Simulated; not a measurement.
**V_P in BP (F-43m), charge +1**

One charge state (+1) of a vacancy in BP (F-43m), run in a cell of 36 host atoms with 1 P taken out.

Calculated with an electronic-structure code; plane-wave PAW DFT, r2SCAN; relaxation and single points of a defect supercell at fixed charge in a uniform background.

## 1. The starting structure

The cell holds 35 atoms: 18 B and 17 P. Cell: a = 6.415 Å, b = 9.623 Å, c = 9.623 Å, α = 60.0°, β = 60.0°, γ = 60.0°. It derives from BP (space group F-43m). Nearest the centre at fractional (0.375, 0.583, 0.583): B34 at 1.96 Å, B16 at 1.96 Å, B32 at 1.96 Å, B28 at 1.96 Å, P15 at 3.21 Å, P21 at 3.21 Å, P11 at 3.21 Å, P6 at 3.21 Å. The cell carries charge +1.

The host's dielectric constants go in as inputs: 9.31 for the electrons alone, 9.42 with the ions, computed on the host (DFPT, PBEsol, on the r2SCAN cell), and a cell off the functional's own equilibrium shifts the ionic part.

The cell's shortest repeat is 6.4 Å.

## 2. Relaxing the atoms, r2SCAN

Random displacements of about 0.05 Å break the site symmetry at the start, so that the relaxation can reach a distorted minimum if there is one. Forces are taken at one point at (¼, ¼, ¼). The cell holds 1 electron fewer than the neutral one, with a uniform background that keeps it neutral on the whole.

qp1.relax/input.yaml reads:

```yaml
crystal:
  lattice:
    - [0.0, 4.53637082, 4.53637082]
    - [6.80455623, 0.0, 6.80455623]
    - [6.80455623, 6.80455623, 0.0]
  atoms:
    - { symbol: B, position: [0.0, 0.0, 0.0] }
    - { symbol: P, position: [0.375, 0.25, 0.25] }
    - { symbol: B, position: [0.0, 0.0, 0.33333333] }
    - { symbol: P, position: [0.375, 0.25, 0.58333333] }
    - { symbol: B, position: [0.0, 0.0, 0.66666667] }
    - { symbol: P, position: [0.375, 0.25, 0.91666667] }
    - { symbol: B, position: [0.0, 0.33333333, 0.0] }
    - { symbol: P, position: [0.375, 0.58333333, 0.25] }
    - { symbol: B, position: [0.0, 0.33333333, 0.33333333] }
    - { symbol: B, position: [0.0, 0.33333333, 0.66666667] }
    - { symbol: P, position: [0.375, 0.58333333, 0.91666667] }
    - { symbol: B, position: [0.0, 0.66666667, 0.0] }
    - { symbol: P, position: [0.375, 0.91666667, 0.25] }
    - { symbol: B, position: [0.0, 0.66666667, 0.33333333] }
    - { symbol: P, position: [0.375, 0.91666667, 0.58333333] }
    - { symbol: B, position: [0.0, 0.66666667, 0.66666667] }
    - { symbol: P, position: [0.375, 0.91666667, 0.91666667] }
    - { symbol: B, position: [0.5, 0.0, 0.0] }
    - { symbol: P, position: [0.875, 0.25, 0.25] }
    - { symbol: B, position: [0.5, 0.0, 0.33333333] }
    - { symbol: P, position: [0.875, 0.25, 0.58333333] }
    - { symbol: B, position: [0.5, 0.0, 0.66666667] }
    - { symbol: P, position: [0.875, 0.25, 0.91666667] }
    - { symbol: B, position: [0.5, 0.33333333, 0.0] }
    - { symbol: P, position: [0.875, 0.58333333, 0.25] }
    - { symbol: B, position: [0.5, 0.33333333, 0.33333333] }
    - { symbol: P, position: [0.875, 0.58333333, 0.58333333] }
    - { symbol: B, position: [0.5, 0.33333333, 0.66666667] }
    - { symbol: P, position: [0.875, 0.58333333, 0.91666667] }
    - { symbol: B, position: [0.5, 0.66666667, 0.0] }
    - { symbol: P, position: [0.875, 0.91666667, 0.25] }
    - { symbol: B, position: [0.5, 0.66666667, 0.33333333] }
    - { symbol: P, position: [0.875, 0.91666667, 0.58333333] }
    - { symbol: B, position: [0.5, 0.66666667, 0.66666667] }
    - { symbol: P, position: [0.875, 0.91666667, 0.91666667] }
  host:
    repeats: [2, 3, 3]
    atoms:
      - { symbol: B, position: [0.0, 0.0, 0.0] }
      - { symbol: P, position: [0.75, 0.75, 0.75] }
total_charge: 1
basis:
  ecutwfc: 500
  xc_grid: 2
hamiltonian:
  xc: r2scan
  pseudopotentials: { kind: paw, paw: { folder: soft_1 } }
kpoints:
  mp_grid: { grid: [1, 1, 1], shift: [0.25, 0.25, 0.25] }
scf:
  occupations: { method: fixed }
  max_iter: 80
output:
  forces: true
  charged_corrections:
    epsilon: 9.31
    static_epsilon: 9.42
    defect_position: [0.375, 0.583333, 0.583333]
relax:
  f_tol: 0.02
  max_steps: 80
  random_displacement: { amplitude: 0.05, seed: 7986 }
checkpoint:
  write: "../qp1.relax.run"
  compress: false
  write_wavefunctions: true
  write_every: 100000
```

Command:

```
> dft run input.yaml --threads 4 --pin off --max-ram 7536MiB --backend cpu --events-out ev --progress --plain --runs-dir out
```

Numbers of over 12 decimals in the logs are rounded to 6 here.

What it wrote:

```text
[... repeated set-up lines and file paths are left out, and long positions are rounded to six places ...]
Engine: dft, x86_64-unknown-linux-gnu
Pseudopotentials: kind: paw
Pseudopotential: B, paw, valence charge 3, recommended cutoff 500 eV (meta_gga), soft_1/B.paw
Pseudopotential: P, paw, valence charge 5, recommended cutoff 500 eV (meta_gga), soft_1/P.paw
Functional definition: r2SCAN
  parameter k0 = 0.174
  parameter k1 = 0.065
  parameter a1 = 4.9479
  exchange = r2scan_x(k0 = k0, k1 = k1, a1 = a1)
  correlation = r2scan_c
Crystal: 35 atoms, lattice volume = 420.086 Å³
Basis set: ecut = 500 eV, 10687 PW (Γ), exchange–correlation on 96×144×144 points (8 copies of the dense FFT grid, shifted against one another)
Bands: 104, of which v1, the nominal top of the filled ones, is band 69 counted from 1 (68 counted from 0)
Symmetry: 1 space group operations
k-points: 1
Non-local potential: B, projectors of the file, l = 0: 2, l = 1: 2, l = 2: 1
Non-local potential: P, projectors of the file, l = 0: 2, l = 1: 2, l = 2: 1
PAW form: soft (Blöchl's): semilocal exchange-correlation on the pseudo side does not see the compensation charge
PAW frozen core: B, regenerated for the run's functional (the file was generated under x = pbe(κ = 0.804, μ = 0.219515), c = pbe(β = 0.066725))
PAW frozen core: P, regenerated for the run's functional (the file was generated under x = pbe(κ = 0.804, μ = 0.219515), c = pbe(β = 0.066725))
PAW one-centre angular grid: B, 302 points (default); XC on 223 of its mesh's 2233 points in the sphere
PAW one-centre angular grid: P, 302 points (default); XC on 160 Gauss nodes
Initial density: superposition of atomic densities (chi_scale 0.1, normalization cell, long waves kept (reshape's long-wave potential 0.02 eV rms))
Initial wavefunctions: pseudopotential atomic-orbital guess
Functional: x = r2scan, c = r2scan; τ floored in thin density (d = 2e-4 eV/Å³)
SCF iter   1: F=—  HF=-15749.823744 eV  |F-HF|=—  |Δ(HF+E_count)|=         —  Δρ=8.41e-2  dr2=3.15e1  dr2_τ=3.39e0  ethr=3.10e-3  ⟨swp⟩=5.0  Hψ=400  notcnv=0  defer=32
preconditioner: auto → Resta (q_TF=auto, 2.266 Å⁻¹)  ε∞=4.5  [insulator: Δε(μ)=2.148 eV  Ē_g=11.360 eV  n_scr=82 (ndim 8)  ℏωp=21.3 eV  f_vac=0.000  ε∞_Penn≈4.5]
SCF iter   2: F=—  HF=-15744.089677 eV  |F-HF|=—  |Δ(HF+E_count)|=    5.73e0  Δρ=4.24e-2  dr2=7.15e0  dr2_τ=1.43e-1  ethr=3.10e-3  ⟨swp⟩=3.0  Hψ=184  notcnv=0  defer=32
SCF iter   3: F=—  HF=-15743.364326 eV  |F-HF|=—  |Δ(HF+E_count)|=   7.25e-1  Δρ=7.67e-3  dr2=2.68e-1  dr2_τ=1.21e-2  ethr=3.10e-3  ⟨swp⟩=3.0  Hψ=150  notcnv=0  defer=32
SCF iter   4: F=—  HF=-15743.385348 eV  |F-HF|=—  |Δ(HF+E_count)|=   2.10e-2  Δρ=1.44e-3  dr2=7.30e-3  dr2_τ=3.98e-4  ethr=1.95e-4  ⟨swp⟩=3.0  Hψ=183  notcnv=0  defer=33
SCF iter   5: F=—  HF=-15743.388343 eV  |F-HF|=—  |Δ(HF+E_count)|=   3.00e-3  Δρ=3.06e-4  dr2=8.70e-4  dr2_τ=3.93e-5  ethr=5.29e-6  ⟨swp⟩=4.0  Hψ=194  notcnv=0  defer=33
SCF iter   6: F=—  HF=-15743.388291 eV  |F-HF|=—  |Δ(HF+E_count)|=   5.16e-5  Δρ=7.06e-5  dr2=2.40e-5  dr2_τ=1.07e-6  ethr=6.31e-7  ⟨swp⟩=2.0  Hψ=125  notcnv=0  defer=33
SCF iter   7: F=-15743.388293 eV  HF=-15743.388293 eV  |F-HF|=4.34e-7  |Δ(HF+E_count)|=   1.95e-6  Δρ=1.50e-5  dr2=1.24e-6  dr2_τ=6.83e-8  ethr=7.25e-9  ⟨swp⟩=5.0  Hψ=341  notcnv=0
SCF 1 converged in 7 iterations: F = -15743.388293 eV  dr2 = 1.24e-6
  greatest PAW one-centre occupation: 0.765 electrons in one spin orbital (limit 2), on the P atom at site 14 (counted from 0), in its partial waves of l = 0
relax step   1: F+E_penalty+E_count = -15743.38829277 eV  Δ(F+E_penalty+E_count) = +0.000e0 eV  max|allowed force component| = 1.854e0 eV/Å  Δτ_max = 0.0000 Å  (7 SCF iters, dr2 threshold 1.00e-5 eV, accepted)
[... the SCF cycles and remarks between the steps are left out from here to the last step ...]
relax step   2: F+E_penalty+E_count = -15744.50776329 eV  Δ(F+E_penalty+E_count) = -1.119e0 eV  max|allowed force component| = 1.100e0 eV/Å  Δτ_max = 0.1415 Å  (5 SCF iters, dr2 threshold 1.00e-4 eV, accepted)
relax step   3: F+E_penalty+E_count = -15744.80772475 eV  Δ(F+E_penalty+E_count) = -3.000e-1 eV  max|allowed force component| = 4.053e-1 eV/Å  Δτ_max = 0.1054 Å  (5 SCF iters, dr2 threshold 7.56e-5 eV, accepted)
relax step   4: F+E_penalty+E_count = -15744.80463279 eV  Δ(F+E_penalty+E_count) = +3.092e-3 eV  max|allowed force component| = 4.109e-1 eV/Å  Δτ_max = 0.0832 Å  (5 SCF iters, dr2 threshold 2.23e-5 eV, rejected (line search))
relax step   5: F+E_penalty+E_count = -15744.83950595 eV  Δ(F+E_penalty+E_count) = -3.178e-2 eV  max|allowed force component| = 4.232e-2 eV/Å  Δτ_max = 0.0405 Å  (6 SCF iters, accepted)
SCF iter   1: F=—  HF=-15744.839980 eV  |F-HF|=—  |Δ(HF+E_count)|=         —  Δρ=4.45e-4  dr2=7.59e-4  dr2_τ=2.89e-4  ethr=5.58e-6  ⟨swp⟩=6.0  Hψ=220  notcnv=0  defer=33
SCF iter   2: F=—  HF=-15744.840186 eV  |F-HF|=—  |Δ(HF+E_count)|=   2.05e-4  Δρ=2.40e-4  dr2=1.64e-4  dr2_τ=1.40e-6  ethr=5.50e-7  ⟨swp⟩=2.0  Hψ=132  notcnv=0  defer=33
SCF iter   3: F=—  HF=-15744.840161 eV  |F-HF|=—  |Δ(HF+E_count)|=   2.52e-5  Δρ=3.75e-5  dr2=3.90e-6  dr2_τ=2.31e-7  ethr=1.19e-7  ⟨swp⟩=2.0  Hψ=129  notcnv=0  defer=33
SCF iter   4: F=—  HF=-15744.840187 eV  |F-HF|=—  |Δ(HF+E_count)|=   2.64e-5  Δρ=7.78e-6  dr2=2.64e-7  dr2_τ=1.41e-8  ethr=2.83e-9  ⟨swp⟩=3.0  Hψ=142  notcnv=0  defer=33
SCF iter   5: F=-15744.840187 eV  HF=-15744.840187 eV  |F-HF|=1.18e-8  |Δ(HF+E_count)|=   1.65e-7  Δρ=2.43e-6  dr2=3.24e-8  dr2_τ=1.40e-9  ethr=7.25e-11  ⟨swp⟩=6.0  Hψ=342  notcnv=0
SCF 6 converged in 5 iterations: F = -15744.840187 eV  dr2 = 3.24e-8
relax step   6: F+E_penalty+E_count = -15744.84018712 eV  Δ(F+E_penalty+E_count) = -6.812e-4 eV  max|allowed force component| = 9.671e-3 eV/Å  Δτ_max = 0.0120 Å  (5 SCF iters, accepted)
NSCF: frozen V_eff on 1 k-points
the band table was solved once a step of the walk had ended and its energy, with any forces and stress, was formed, with the checks that follow a solve (688 applications of the Hamiltonian). They found nothing against the state; [...]
iter 1 solved again at ethr=2.35e-11 eV; its pass at ethr=3.10e-3 eV (dr2=3.24e-8 eV) is discarded
SCF iter   1: F=—  HF=-15744.840187 eV  |F-HF|=—  |Δ(HF+E_count)|=         —  Δρ=2.43e-6  dr2=3.24e-8  dr2_τ=1.40e-9  ethr=2.35e-11  ⟨swp⟩=1.0  Hψ=290  notcnv=0
SCF iter   2: F=-15744.840187 eV  HF=-15744.840187 eV  |F-HF|=1.08e-8  |Δ(HF+E_count)|=   1.23e-8  Δρ=1.44e-6  dr2=9.17e-9  dr2_τ=1.59e-10  ethr=2.35e-11  ⟨swp⟩=4.0  Hψ=261  notcnv=0
SCF 7 converged in 2 iterations: F = -15744.840187 eV  dr2 = 9.17e-9
NSCF: frozen V_eff on 1 k-points
the band table was solved once a step of the walk had ended and its energy, with any forces and stress, was formed, with the checks that follow a solve (447 applications of the Hamiltonian). They found nothing against the state; [...]
SCF converged after 2 iterations
Free energy (F): -15744.840187 eV
Harris-Foulkes:  -15744.840187 eV  (|F-HF|=1.08e-8)
Internal energy: -15744.840187 eV  (E = F + TS)
E sigma→0 (E₀):  -15744.840187 eV
Fermi energy:    8.007009 eV
--- Per-component energies (eV) ---
  E_band       = 253.361750
  E_kinetic    = 2070.559626
  E_local      = -1307.684803  (includes V_loc(G=0)·N_el)
  E_nonlocal   = 668.639090
  E_hartree    = 391.999078
  E_xc         = -1741.336972
  E_vxc        = -1871.734524  (∫ρ·V_xc dr)
  E_paw        = -11054.341555  (= ΣΔE_a)
  E_vpaw       = -175.548253  (= ΣTr[D̂ρ^β])
  E_aug_tail   = 0.000005  (compensation charges beyond the density's cutoff)
  E_vtau       = 85.132890  (kinetic-family band-sum trace: ∫τ·v_τ [+ j·A + Jᵃ·Aᵃ] dr)
  E_ewald      = -4770.798378
  E_core_change = -1.876278  (= ΣΔE_core)
  E_smearing   = -0.000000  (= −TS)
  E_closure    = 0.000000  (closes the sum)
  E_deformation_potential = 15.667371  (in the stress; not in F)
  Σ components = -15744.840187   (vs F -15744.840187, Δ=0.00e0)
--- Forces (eV/Å), atoms counted from 1 ---
  atom   1  B     -0.00163953    -0.00338963    -0.00089541
  atom   2  P      0.00815657     0.00166433     0.00350042
  atom   3  B      0.00202132    -0.00442374    -0.00115471
  atom   4  P     -0.00429497     0.00956730     0.00626323
  atom   5  B      0.00127987    -0.00381965     0.00045955
  atom   6  P     -0.00384204    -0.00093481     0.00325868
  atom   7  B      0.00642459     0.00160453     0.00031022
  atom   8  P     -0.00253369     0.00428737     0.00858133
  atom   9  B     -0.00036046    -0.00462233    -0.00095877
  atom  10  B     -0.00011736    -0.00865038    -0.00086668
  atom  11  P     -0.00372740    -0.00261117    -0.00369025
  atom  12  B      0.00315504    -0.00019016     0.00106177
  atom  13  P     -0.00395901     0.00491444     0.00000416
  atom  14  B      0.00077376    -0.00194639    -0.00812191
  atom  15  P     -0.00286967     0.00495347    -0.00164694
  atom  16  B      0.00082416    -0.00459987     0.00170584
  atom  17  P     -0.00231428     0.00456928     0.00069224
  atom  18  B      0.00241608    -0.00093826     0.00241942
  atom  19  P      0.00266308     0.00474009    -0.00154403
  atom  20  B     -0.00048804    -0.00386859    -0.00267526
  atom  21  P     -0.00752825     0.00226945     0.00124352
  atom  22  B      0.00513443    -0.00732425    -0.00019952
  atom  23  P     -0.00118262     0.00327617    -0.00471386
  atom  24  B     -0.00170703    -0.00344545     0.00248585
  atom  25  P     -0.00340878     0.00333970     0.00155927
  atom  26  B     -0.00271931    -0.00503978    -0.00243779
  atom  27  P     -0.00184668    -0.00872550    -0.00657331
  atom  28  B      0.00246234    -0.00483802    -0.00426146
  atom  29  P     -0.00143983     0.00069983    -0.00184990
  atom  30  B      0.00615220     0.00571255    -0.00102049
  atom  31  P      0.00200711     0.00346377     0.00299539
  atom  32  B     -0.00282937    -0.00320453    -0.00333133
  atom  33  P     -0.00163953     0.00352922     0.00277299
  atom  34  B      0.00834853     0.00965264     0.00783917
  atom  35  P     -0.00341853     0.00321423    -0.00405153
  max |Σ_I F_I| component: 2.84e-3 eV/Å
--- Charged-cell corrections in eV (Makov–Payne, q = +1.000 e, ε = 9.420) ---
  F (periodic)     = -15744.840187  (uncorrected; the corrections below are reported, never added to it)
  E_corr1          = +0.286189  (monopole, q²α_M/2εL)
  F Makov-Payne    = -15744.553998  (F + E_corr1; no measured alignment; for a localised charge, not one spread in a band: unchecked)
  no potential alignment in this run, which stands beside a crystal: run the host's input off dft write-host-input, and read the two finished runs by dft place-levels (neither reads a slab, a wire or a sheet, whose cell leaves a vacuum)
--- Band table (eV) ---
  k-point 0: bands = ["-7.2834", "-5.7532", "-5.5394", "-5.4148", [... 96 left out ...] "14.3842", "14.5402", "14.8235", "14.8606"]
--- Relaxed structure (6 steps of the walk, 5 accepted, 0 SCFs on fresh bases) ---
  F+E_penalty+E_count = -15744.84018712 eV   max|allowed force component| = 9.671e-3 eV/Å
  atoms:
    - { symbol: B, position: [0.000172, 0.001090, 0.000291] }
    - { symbol: P, position: [0.376416, 0.250247, 0.249510] }
    - { symbol: B, position: [-0.001150, 0.001626, 0.333062] }
    - { symbol: P, position: [0.376966, 0.253595, 0.581068] }
    - { symbol: B, position: [-0.000200, -0.000405, 0.668138] }
    - { symbol: P, position: [0.372970, 0.253900, 0.916425] }
    - { symbol: B, position: [-0.001153, 0.333836, 0.000820] }
    - { symbol: P, position: [0.376991, 0.581822, 0.252823] }
    - { symbol: B, position: [-0.000559, 0.334336, 0.333585] }
    - { symbol: B, position: [-0.000354, 0.331805, 0.668767] }
    - { symbol: P, position: [0.375266, 0.581195, 0.916897] }
    - { symbol: B, position: [-0.000205, 0.668916, -0.001187] }
    - { symbol: P, position: [0.372953, 0.917191, 0.253144] }
    - { symbol: B, position: [-0.000329, 0.669530, 0.331013] }
    - { symbol: P, position: [0.375237, 0.917702, 0.580394] }
    - { symbol: B, position: [-0.036656, 0.673781, 0.673045] }
    - { symbol: P, position: [0.377219, 0.916562, 0.915762] }
    - { symbol: B, position: [0.501343, 0.000403, -0.000334] }
    - { symbol: P, position: [0.876906, 0.249991, 0.249175] }
    - { symbol: B, position: [0.501116, 0.001610, 0.333142] }
    - { symbol: P, position: [0.875293, 0.251986, 0.581899] }
    - { symbol: B, position: [0.503137, -0.000942, 0.668115] }
    - { symbol: P, position: [0.877208, 0.249273, 0.916119] }
    - { symbol: B, position: [0.501056, 0.333909, 0.000878] }
    - { symbol: P, position: [0.875296, 0.582666, 0.251194] }
    - { symbol: B, position: [0.501781, 0.334182, 0.333436] }
    - { symbol: P, position: [0.885688, 0.578611, 0.577834] }
    - { symbol: B, position: [0.509356, 0.311864, 0.674883] }
    - { symbol: P, position: [0.881037, 0.581331, 0.915351] }
    - { symbol: B, position: [0.503075, 0.668896, -0.001729] }
    - { symbol: P, position: [0.877228, 0.916904, 0.248449] }
    - { symbol: B, position: [0.509291, 0.675648, 0.311157] }
    - { symbol: P, position: [0.881014, 0.916126, 0.580549] }
    - { symbol: B, position: [0.516103, 0.675892, 0.675081] }
    - { symbol: P, position: [0.877804, 0.916601, 0.915781] }
```

It took 18 s on 4 threads of AMD EPYC 7B13 (Zen 3), shared host; peak memory 0.85 GiB; 64 s of CPU time.

Relaxation path:

```tsv
step	energy less that of the first step (eV)	largest force component (eV/Å)
1	0.0000	1.8541
2	-1.1195	1.0998
3	-1.4194	0.4053
4	-1.4163	0.4109
5	-1.4512	0.0423
6	-1.4519	0.0097
```

Relaxation step 4 was tried and not accepted.

The atoms that moved most (Å, from the sites as typed, ahead of the random displacement, the mean shift of all atoms taken out):

```tsv
atom	dx	dy	dz	length
B34	0.119	0.127	0.127	0.216
B16	0.091	-0.126	-0.126	0.200
B28	-0.091	0.095	-0.112	0.173
B32	-0.090	-0.112	0.095	0.172
P27	-0.070	0.008	0.008	0.071
P13	0.024	0.009	-0.014	0.030
P6	0.024	-0.014	0.009	0.029
P29	-0.023	0.015	0.005	0.028
```

Final coordinates:

```xyz
35
Lattice="0.0000 4.5364 4.5364 6.8046 0.0000 6.8046 6.8046 6.8046 0.0000" Properties=species:S:1:pos:R:3 pbc="T T T"
B     0.0094    0.0028    0.0082
P     3.4006    3.4054    3.4104
B     2.2774    2.2611    0.0058
P     5.6795    5.6640    3.4357
B     4.5436    4.5455   -0.0037
P     7.9635    7.9278    3.4196
B     2.2772    0.0003    2.2664
P     5.6794    3.4305    5.6692
B     4.5449    2.2674    2.2725
B     6.8084    4.5491    2.2562
P    10.1939    7.9414    5.6571
B     4.5436   -0.0090    4.5507
P     7.9636    3.4144    7.9329
B     6.8083    2.2509    4.5544
P    10.1939    5.6515    7.9468
B     9.1646    4.4135    4.4185
P    12.4682    7.9426    7.9480
B     0.0005    2.2720    2.2770
P     3.3966    5.6735    5.6791
B     2.2778    4.5401    2.2842
P     5.6742    7.9302    5.6853
B     4.5398    6.8286    2.2760
P     7.9300   10.2131    5.6755
B     2.2781    2.2789    4.5451
P     5.6740    5.6799    7.9354
B     4.5428    4.5451    4.5502
P     7.8691    7.9497    7.9550
B     6.7144    6.9029    4.4327
P    10.1843   10.2253    7.9524
B     4.5398    2.2704    6.8337
P     7.9297    5.6700   10.2186
B     6.7148    4.4276    6.9078
P    10.1842    7.9470   10.2304
B     9.1928    6.9349    6.9404
P    12.4685   10.2135   10.2191
```

The largest force component ends at 0.0097 eV/Å, within the tolerance of 0.02 eV/Å. The energy fell by 1.45 eV, counted from the randomly displaced start.

Neighbours of the ideal centre at the end:

```tsv
atom	distance (Å)
B28	2.133
B32	2.139
B16	2.156
B34	2.187
P4	3.178
P8	3.181
P29	3.182
P33	3.186
P6	3.188
P27	3.189
P13	3.195
P21	3.199
P11	3.201
P25	3.203
P15	3.204
```

[end of part 1 of 2]

[Logs are printed without paths, hosts, clocks, repeated set-up lines and the standing remarks that a program may print on its own settings, such as how far it seeks lower states.]

[Hosts, paths, dates, database ids (printed as entryN), source tags and the programs' standing remarks are cut or masked in the printed files.]

[A defect's name tells the site on which it was built; relaxed atoms can leave that site.]

[For some hosts the program warned that the k-mesh of the response run may be too coarse for force constants and the static dielectric constant; such warnings are not shown here.]
